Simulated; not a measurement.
## Knight shifts in VPt2

Aim: the contact shift that conduction electrons give to the nuclei of VPt2, and how far it is converged.

Calculated with an electronic-structure code; DFT, PBE, plane-wave PAW, default files (PAW set soft_2), collinear spin, scalar-relativistic.

## (1) The structure

Symmetry: Immm, No. 71, orthorhombic system. The conventional cell has a = 2.730 Å, b = 3.800 Å, c = 8.323 Å, α = 90.00°, β = 90.00°, γ = 90.00°. Pt has 7 Pt at 2.65 to 2.79 Å and 5 V at 2.69 to 2.84 Å nearest. V has 10 Pt at 2.69 to 2.84 Å and 2 V at 2.73 Å nearest. Farther neighbours are not listed.

The cell is an entry of the Crystallography Open Database; it need not be the form that is stable at ambient conditions.

## (2) The crystal in a Zeeman field

A field acting on the spins alone polarises the electrons at the Fermi level, and through exchange the cores. The spin density that this leaves at a nucleus gives the contact field (2μ₀/3) μB ρ_s, and its ratio to B is the isotropic contact shift K; the spin-dipolar anisotropy is not included. The field, 400 T, is far above laboratory fields so that the moment stands clear of numerical noise; it splits the spins by 46 meV, against a smearing of 100 meV. The net moment comes from states near the Fermi level, so the mesh must be dense.

input.yaml

```yaml
crystal:
  lattice:
    - [-1.365, 1.9, 4.1615]
    - [1.365, -1.9, 4.1615]
    - [1.365, 1.9, -4.1615]
  atoms:
    - { symbol: Pt, position: [0.341, 0.341, 0.0] }
    - { symbol: Pt, position: [0.659, 0.659, 0.0] }
    - { symbol: V, position: [0.0, 0.0, 0.0] }
kpoints:
  mp_grid: { grid: [19, 19, 19] }
scf:
  lower_state_search: "off"
  occupations: { method: fermi_dirac, width: 0.1 }
  convergence: { dr2_threshold: 1.0e-10 }
hamiltonian:
  xc: pbe
output:
  efg: { contact_densities: true, quadrupole_moments_barn: { V: -0.052 } }
  forces: false
  dos: { de: 0.02 }
  write_density: true
  write_potential: true
  elf: true
  volumetric_format: npy
magnetization:
  spin_polarized: true
  magnetic_field: 400
```

The run is started by

```bash
dft run input.yaml --threads 4 --pin off --max-ram 8192MiB --backend cpu --events-out ev --progress --plain --runs-dir out
```

Numbers of over 12 decimals in the logs are rounded to 6 here.

Log:

```text
[a pick of lines, long numbers rounded; other set-up, energy and force rows are left out]
Functional definition: PBE
Basis set: ecut = 420 eV, 851 PW (Γ)
Symmetry: 8 space group operations
k-points: 1000 of 6859
SCF iter   1: F=—  HF=-27974.574019 eV  |F-HF|=—  |Δ(HF+E_count)|=         —  Δρ=2.75e-1 (↑2.75e-1 ↓2.74e-1)  dr2=2.32e2  dr2_m=1.04e-3  M=0.074 μB ∫|m|=0.074 μB  β_m=1.00  ethr=3.10e-3  ⟨swp⟩=4.9  Hψ=212969  notcnv=0
preconditioner: auto → Kerker (q_TF=auto, 2.786 Å⁻¹)  [metal: Δε(μ)=0.000 eV  Ē_g=7.282 eV  σ=0.100 eV  W_gap=0.00  n_scr=10 (ndim 8)  ℏωp=28.3 eV  f_vac=0.000  D(μ)=3.21/eV (n_scr^D=38)]
SCF iter   2: F=—  HF=-27964.737621 eV  |F-HF|=—  |Δ(HF+E_count)|=    9.84e0  Δρ=1.19e-1 (↑1.19e-1 ↓1.19e-1)  dr2=2.60e1  dr2_m=2.40e-4  M=0.047 μB ∫|m|=0.047 μB  β_m=0.30  ethr=3.10e-3  ⟨swp⟩=4.0  Hψ=162601  notcnv=0  defer=144
SCF iter   3: F=—  HF=-27961.264349 eV  |F-HF|=—  |Δ(HF+E_count)|=    3.47e0  Δρ=6.21e-2 (↑6.18e-2 ↓6.21e-2)  dr2=5.92e0  dr2_m=1.02e-4  M=0.052 μB ∫|m|=0.052 μB  β_m=0.30  ethr=3.10e-3  ⟨swp⟩=2.7  Hψ=127971  notcnv=0  defer=818
SCF iter   4: F=—  HF=-27968.767734 eV  |F-HF|=—  |Δ(HF+E_count)|=    7.50e0  Δρ=2.71e-1 (↑2.71e-1 ↓2.69e-1)  dr2=1.80e2  dr2_m=1.40e-3  M=0.118 μB ∫|m|=0.118 μB  β_m=1.00  ethr=3.10e-3  ⟨swp⟩=3.9  Hψ=180503  notcnv=0  defer=228
SCF iter   5: F=—  HF=-27960.716217 eV  |F-HF|=—  |Δ(HF+E_count)|=    8.05e0  Δρ=4.92e-2 (↑4.89e-2 ↓4.92e-2)  dr2=5.62e0  dr2_m=5.29e-4  M=0.065 μB ∫|m|=0.065 μB  β_m=0.30  ethr=3.10e-3  ⟨swp⟩=3.2  Hψ=155072  notcnv=0  defer=167
SCF iter   6: F=—  HF=-27960.308780 eV  |F-HF|=—  |Δ(HF+E_count)|=   4.07e-1  Δρ=3.40e-2 (↑3.40e-2 ↓3.26e-2)  dr2=2.84e0  dr2_m=2.83e-4  M=0.088 μB ∫|m|=0.088 μB  β_m=0.30  ethr=3.10e-3  ⟨swp⟩=2.2  Hψ=126160  notcnv=0  defer=87
SCF iter   7: F=—  HF=-27955.497102 eV  |F-HF|=—  |Δ(HF+E_count)|=    4.81e0  Δρ=1.81e-1 (↑1.81e-1 ↓9.84e-2)  dr2=9.26e0  dr2_m=6.90e0  M=5.380 μB ∫|m|=5.380 μB  ethr=3.10e-3  ⟨swp⟩=2.0  Hψ=87170  notcnv=0  defer=77
SCF iter   8: F=—  HF=-27959.120008 eV  |F-HF|=—  |Δ(HF+E_count)|=         —  Δρ=7.67e-2 (↑5.77e-2 ↓7.67e-2)  dr2=1.18e0  dr2_m=1.59e0  M=2.125 μB ∫|m|=2.156 μB  β_m=0.30  ethr=3.10e-3  ⟨swp⟩=2.1  Hψ=81886  notcnv=0  defer=233
SCF iter   9: F=—  HF=-27959.405258 eV  |F-HF|=—  |Δ(HF+E_count)|=   2.85e-1  Δρ=6.39e-2 (↑6.39e-2 ↓6.00e-2)  dr2=3.21e-1  dr2_m=1.48e0  M=1.558 μB ∫|m|=1.636 μB  β_m=0.30  ethr=2.40e-3  ⟨swp⟩=2.1  Hψ=85633  notcnv=0  defer=443
SCF iter  10: F=—  HF=-27959.630147 eV  |F-HF|=—  |Δ(HF+E_count)|=   2.25e-1  Δρ=4.67e-2 (↑4.67e-2 ↓4.67e-2)  dr2=3.06e-2  dr2_m=8.58e-1  M=1.395 μB ∫|m|=1.525 μB  β_m=0.30  ethr=6.55e-4  ⟨swp⟩=2.0  Hψ=78522  notcnv=0  defer=657
[...]
SCF iter  15: F=—  HF=-27960.082497 eV  |F-HF|=—  |Δ(HF+E_count)|=   1.03e-1  Δρ=1.72e-2 (↑1.72e-2 ↓6.33e-3)  dr2=1.05e-1  dr2_m=4.95e-2  M=0.539 μB ∫|m|=0.709 μB  β_m=0.57  ethr=2.25e-6  ⟨swp⟩=2.5  Hψ=126109  notcnv=0  defer=406
SCF iter  16: F=—  HF=-27960.101634 eV  |F-HF|=—  |Δ(HF+E_count)|=   1.91e-2  Δρ=7.14e-3 (↑4.37e-3 ↓7.14e-3)  dr2=8.01e-3  dr2_m=1.27e-2  M=0.316 μB ∫|m|=0.463 μB  β_m=0.78  ethr=2.25e-6  ⟨swp⟩=2.4  Hψ=133958  notcnv=0  defer=278
SCF iter  17: F=—  HF=-27960.114413 eV  |F-HF|=—  |Δ(HF+E_count)|=   1.28e-2  Δρ=2.74e-3 (↑2.74e-3 ↓1.49e-3)  dr2=1.49e-3  dr2_m=1.62e-3  M=0.195 μB ∫|m|=0.239 μB  β_m=0.89  ethr=2.25e-6  ⟨swp⟩=2.2  Hψ=122775  notcnv=0  defer=126
SCF iter  18: F=—  HF=-27960.116497 eV  |F-HF|=—  |Δ(HF+E_count)|=   2.08e-3  Δρ=7.10e-4 (↑4.23e-4 ↓7.10e-4)  dr2=8.41e-5  dr2_m=1.16e-4  M=0.137 μB ∫|m|=0.147 μB  β_m=0.94  ethr=2.25e-6  ⟨swp⟩=2.0  Hψ=112358  notcnv=0  defer=118
SCF iter  19: F=—  HF=-27960.116706 eV  |F-HF|=—  |Δ(HF+E_count)|=   2.09e-4  Δρ=2.29e-4 (↑2.29e-4 ↓1.41e-4)  dr2=2.23e-5  dr2_m=1.05e-5  M=0.116 μB ∫|m|=0.119 μB  β_m=0.97  ethr=1.72e-7  ⟨swp⟩=2.0  Hψ=111791  notcnv=0  defer=98
SCF iter  20: F=—  HF=-27960.116731 eV  |F-HF|=—  |Δ(HF+E_count)|=   2.44e-5  Δρ=3.45e-5 (↑3.10e-5 ↓3.45e-5)  dr2=1.55e-7  dr2_m=3.54e-7  M=0.109 μB ∫|m|=0.111 μB  β_m=0.98  ethr=4.55e-8  ⟨swp⟩=2.0  Hψ=109707  notcnv=0  defer=98
SCF iter  21: F=—  HF=-27960.116730 eV  |F-HF|=—  |Δ(HF+E_count)|=   4.41e-7  Δρ=9.59e-6 (↑9.59e-6 ↓6.78e-6)  dr2=2.80e-8  dr2_m=1.59e-8  M=0.108 μB ∫|m|=0.109 μB  β_m=0.94  ethr=3.16e-10  ⟨swp⟩=2.1  Hψ=111520  notcnv=0  defer=104
SCF iter  22: F=—  HF=-27960.116730 eV  |F-HF|=—  |Δ(HF+E_count)|=   2.17e-8  Δρ=2.84e-6 (↑2.84e-6 ↓2.67e-6)  dr2=1.58e-8  dr2_m=7.54e-10  M=0.107 μB ∫|m|=0.109 μB  β_m=0.97  ethr=5.72e-11  ⟨swp⟩=2.0  Hψ=109369  notcnv=0  defer=104
SCF iter  23: F=—  HF=-27960.116730 eV  |F-HF|=—  |Δ(HF+E_count)|=  7.86e-10  Δρ=6.00e-7 (↑6.00e-7 ↓3.16e-7)  dr2=1.28e-10  dr2_m=5.04e-11  M=0.107 μB ∫|m|=0.109 μB  β_m=0.96  ethr=3.23e-11  ⟨swp⟩=1.1  Hψ=64108  notcnv=0  defer=104
SCF iter  24: F=-27960.116730 eV  HF=-27960.116730 eV  |F-HF|=4.37e-11  |Δ(HF+E_count)|=  1.09e-10  Δρ=1.81e-7 (↑1.53e-7 ↓1.81e-7)  dr2=4.91e-11  dr2_m=9.58e-13  M=0.107 μB ∫|m|=0.109 μB  ethr=1.00e-12  ⟨swp⟩=2.7  Hψ=126616  notcnv=0
SCF converged after 24 iterations
Magnetization: 0.1074 μB (24.5537 up, 24.4463 down)
Absolute magnetization: 0.1090 μB (∫|ρ↑−ρ↓|, with the PAW one-centre terms)
Per-site moments (μB) at R_I (Å): [(0.00596637, 1.091770), (0.00596637, 1.091770), (0.082600, 1.108735)]
Free energy (F): -27960.116730 eV
Fermi energy:    21.872960 eV
--- PAW observables at the nuclei: V_zz in 10²¹ V/m², potentials from the cell's mean, atoms counted from 1 ---
  atom   1  Pt V_zz =    +9.545851   η = 0.7871   by run symmetry: allowed
            electrostatic potential = -16126.012517 V   contact ρ = 12084603.921851 e/Å³   contact ρ_s (e/Å³): all electrons -0.256855, valence -0.233617
  atom   2  Pt V_zz =    +9.545851   η = 0.7871   by run symmetry: allowed
            electrostatic potential = -16126.012517 V   contact ρ = 12084603.921851 e/Å³   contact ρ_s (e/Å³): all electrons -0.256855, valence -0.233617
  atom   3  V  V_zz =    +1.348456   η = 0.7309   by run symmetry: allowed   C_q = -1.6955 MHz
            electrostatic potential = -2705.514990 V   contact ρ = 66006.295031 e/Å³   contact ρ_s (e/Å³): all electrons -0.045599, valence +0.090786
--- Band table (eV; the first three rows and the last of 2000) ---
  k-point 0 ↑: bands = ["-76.8917", "-76.8603", "-42.8048", "-31.2365", "-31.1985", "-31.0266", "-31.0003", "-30.9387", "-30.9244", "-16.6654", "-16.6551", "-16.3615", "12.1603", "15.6739", "16.7170", "16.7172", "17.5674", "17.8418", "18.1540", "18.6371", "19.7846", "20.0207", "20.2515", "20.9268", "20.9418", "21.8340", "22.8233", "23.4587", "26.7225", "26.8147", "30.6132", "31.1677"]
  k-point 1 ↑: bands = ["-76.8911", "-76.8602", "-42.8036", "-31.2360", "-31.1961", "-31.0272", "-31.0087", "-30.9474", "-30.9227", "-16.6641", "-16.6545", "-16.3721", "12.2743", "15.7586", "16.7416", "16.7617", "17.5105", "17.8400", "18.0416", "18.6562", "19.6978", "19.9378", "20.3637", "20.3925", "21.4940", "21.8560", "22.8108", "23.4894", "26.8688", "26.9028", "30.1160", "30.7946"]
  k-point 2 ↑: bands = ["-76.8891", "-76.8599", "-42.8000", "-31.2343", "-31.1895", "-31.0314", "-31.0298", "-30.9722", "-30.9194", "-16.6603", "-16.6527", "-16.4026", "12.6069", "16.0032", "16.8117", "16.8693", "17.3159", "17.8108", "17.8701", "18.6319", "19.5645", "19.5716", "20.1896", "20.5894", "21.8926", "21.9052", "22.7973", "23.5324", "27.1739", "27.2837", "29.2407", "30.1369"]
  k-point 999 ↓: bands = ["-76.8306", "-76.8212", "-42.6739", "-31.1672", "-31.0829", "-30.9838", "-30.9725", "-30.9528", "-30.8757", "-16.5553", "-16.5133", "-16.2373", "14.1880", "14.9433", "15.4117", "16.0319", "16.7829", "18.0096", "18.7023", "19.0405", "19.6294", "20.1038", "20.7220", "21.2383", "21.5392", "23.3172", "23.3270", "23.4192", "23.4803", "25.0457", "32.3277", "33.6600"]
```

It took 2.9 min on 4 threads of Arm Neoverse N1, shared host; peak memory 1.9 GiB; 11 min of CPU time.

The moment is 0.107 μB a cell, a spin susceptibility of 50.0 × 10⁻⁶ emu per mole of atoms. With 7.769 T for 1 e/Å³:

| site | nucleus | contact shift (ppm) | from valence states | rest (mostly cores) |
| --- | --- | --- | --- | --- |
| Pt | 195Pt | -4990 | -4540 | -451 |
| V | 51V | -886 | 1760 | -2650 |

The split depends on the files: semicore shells that they treat as valence count in the first part.

Spin density in the ac plane of the conventional cell at fractional y = 0.000, with atoms of Pt and V within 0.2 Å of it.

Ten even steps from '0' (-0.11 × 1e-2 e/Å³) to '9' (9.75 × 1e-2 e/Å³), each cell a mean:
```
76431000011346
11110000000111
00000000000000
00000000000000
00000000000000
00000000000000
00000000000000
00000000000000
00000000000000
00000000000000
00000000000000
00000000000000
00000000000000
00000000000000
00000000000000
00000000000000
00000000000000
00000000000000
00000000000000
00000000000000
00000000000000
00000000000000
33211000001223
98531100012468
```
Columns run along a (2.7 Å), rows up along c (8.3 Å), edges of the conventional cell, whose origin can differ from the input's. Atoms in or near the plane, at fractional coordinates: Pt at (0.00, 0.34), Pt at (0.00, 0.66), V at (0.00, 0.00).

## (3) Is the response linear?

The shift is a ratio that holds only while the moment grows in step with the field, so the field is doubled.

input.yaml, as its differences from that of step 2:

```diff
@@ -20,9 +20,4 @@
   forces: false
-  dos: { de: 0.02 }
-  write_density: true
-  write_potential: true
-  elf: true
-  volumetric_format: npy
 magnetization:
   spin_polarized: true
-  magnetic_field: 400
+  magnetic_field: 800
```

Log:

```text
[a pick of lines, long numbers rounded; other set-up, energy and force rows are left out]
[...]
Basis set: ecut = 420 eV, 851 PW (Γ), FFT grids on a1+a3, a2+a3, a3
[... 1 set-up line as in the run before ...]
k-points: 1000 of 6859
[...]
SCF converged after 25 iterations
Magnetization: 0.2147 μB (24.6073 up, 24.3927 down)
Absolute magnetization: 0.2177 μB (∫|ρ↑−ρ↓|, with the PAW one-centre terms)
Per-site moments (μB) at R_I (Å): [(0.011880, 1.091770), (0.011880, 1.091770), (0.165083, 1.108735)]
Free energy (F): -27960.120465 eV
Fermi energy:    21.874256 eV
[...]
atom   1  Pt V_zz =    +9.533320   η = 0.7780   by run symmetry: allowed
[...]
atom   2  Pt V_zz =    +9.533320   η = 0.7780   by run symmetry: allowed
[...]
atom   3  V  V_zz =    +1.340261   η = 0.7590   by run symmetry: allowed   C_q = -1.6852 MHz
[...]
```

It took 2.3 min on 4 threads; peak memory 1.8 GiB; 8.7 min of CPU time.

The moment goes from 0.107 to 0.215 μB, a factor of 2.00, and the shift of Pt from -4990 to -4970 ppm. The response is linear on all sites, to 3 % of the larger of shift and valence part or 3 ppm; the largest move is +21 ppm, on Pt.

## (4) How settled the numbers are

Each row names what differs in the settings from the first run, the PAW files staying the same unless named (PBE, default files (PAW set soft_2), mesh 19×19×19, fermi dirac smearing of 0.1 eV, cutoff 420 eV, 400 T). Shifts in ppm; times on 4 threads of Arm Neoverse N1, shared host.

| run | time | χ_s (10⁻⁶ emu/mol) | Pt | V |
| --- | --- | --- | --- | --- |
| first run | 2.9 min | 50.0 | -4990 | -886 |
| fermi dirac 0.15 eV | 2.3 min | 51.2 | -4880 | -880 |
| PBEsol | 2.5 min | 46.0 | -4190 | -845 |
| fermi dirac 0.05 eV | 2.4 min | 49.0 | -4870 | -900 |

## (5) Summary of results

```json
{
 "195Pt contact shift": "-4990 ppm",
 "51V contact shift": "-886 ppm",
 "spin susceptibility": "50.0 × 10⁻⁶ emu per mole of atoms"
}
```

The spin part of the Knight shift is -4990 ppm on Pt and -886 ppm on V in the first run. For its size, with shifts under 60 ppm counted as 60, Pt moves most with the settings. Widening the smearing to 0.15 eV changes the shift of Pt by +104 ppm. No row of the table has a finer mesh on this cell, so the value may still hold a sampling error. Narrowing the smearing to 0.05 eV on the same mesh changes the shift of Pt by +122 ppm. Another functional changes the shift of Pt by +804 ppm (PBEsol). Over the rows of this table on the first cell the shift spans -4990 to -4190 ppm on Pt and -900 to -845 ppm on V. On V the cores give a negative part that outweighs the valence part, as is usual where d states carry the induced moment. 1 further run of this session (failed, refused or on trial settings) is not shown. The orbital shift is left out; on d- and f-block metals such as Pt and V it can be large. Spin-orbit coupling is missing.

[Logs are printed without paths, hosts, clocks, repeated set-up lines and the standing remarks that a program may print on its own settings, such as how far it seeks lower states.]

[Hosts, paths, dates, database ids (printed as entryN), source tags and the programs' standing remarks are cut or masked in the printed files.]
